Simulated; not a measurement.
All by the program, r2SCAN, independent particles, without spin-orbit coupling, without spin polarisation; meshes and broadenings differ.

Order these by electronic dielectric constant ε∞ (mean of the axes), highest first.
A. TiO2 (I4_1/amd), 11.4 Å³ an atom
B. BaHfO3 (P4mm), 14.5 Å³ an atom
C. Al2O3 (R-3c), 8.5 Å³ an atom
D. SiO2 (C2), 12.6 Å³ an atom

A (6.06), B (4.38), C (3.05), D (2.42).

For reference: TiO2, least direct gap 2.86 eV, ε∞ = 6.14 along the first axis, strongest peak along the first axis at 4.57 eV; BaHfO3, least direct gap 4.32 eV, ε∞ = 4.38 along the first axis, strongest peak along the first axis at 7.27 eV; Al2O3, least direct gap 7.11 eV, ε∞ = 3.06 along the first axis; SiO2, least direct gap 6.95 eV, ε∞ = 2.41 along the first axis, strongest peak along the first axis at 11.14 eV.

Measured cost of this study's runs, whether or not they are used above, on shared hosts:

| run | level | formula | atoms | k-mesh | cutoff | dense mesh | hardware | wall time |
| --- | --- | --- | --- | --- | --- | --- | --- | --- |
| SCF and bands | PBE | TiO2 | 6 | 8×8×8 | 420 eV | – | 4 threads of Arm Neoverse V2 | 4 s |
| SCF and optical response | r2SCAN | TiO2 | 6 | 8×8×8 | 500 eV | 8×8×8 | 4 threads of Arm Neoverse V2 | 48 s |
| SCF and bands | PBE | BaHfO3 | 5 | 6×6×6 | 420 eV | – | 4 threads of Arm Neoverse V2 | 4.9 s |
| SCF and optical response | r2SCAN | BaHfO3 | 5 | 6×6×6 | 500 eV | 6×6×6 | 4 threads of Arm Neoverse V2 | 67 s |
| SCF and bands | PBE | Al2O3 | 10 | 6×6×6 | 420 eV | – | 8 threads of Arm Neoverse V2 | 1.5 s |
| SCF and optical response | r2SCAN | Al2O3 | 10 | 6×6×6 | 500 eV | 6×6×6 | 8 threads of Arm Neoverse V2 | 17 s |
| SCF and bands | PBE | SiO2 | 9 | 5×5×4 | 420 eV | – | 4 threads of Intel Xeon Platinum 8488C (Sapphire Rapids) | 10 s |
| SCF and optical response | r2SCAN | SiO2 | 9 | 5×5×4 | 500 eV | 6×6×4 | 4 threads of Intel Xeon Platinum 8488C (Sapphire Rapids) | 54 s |
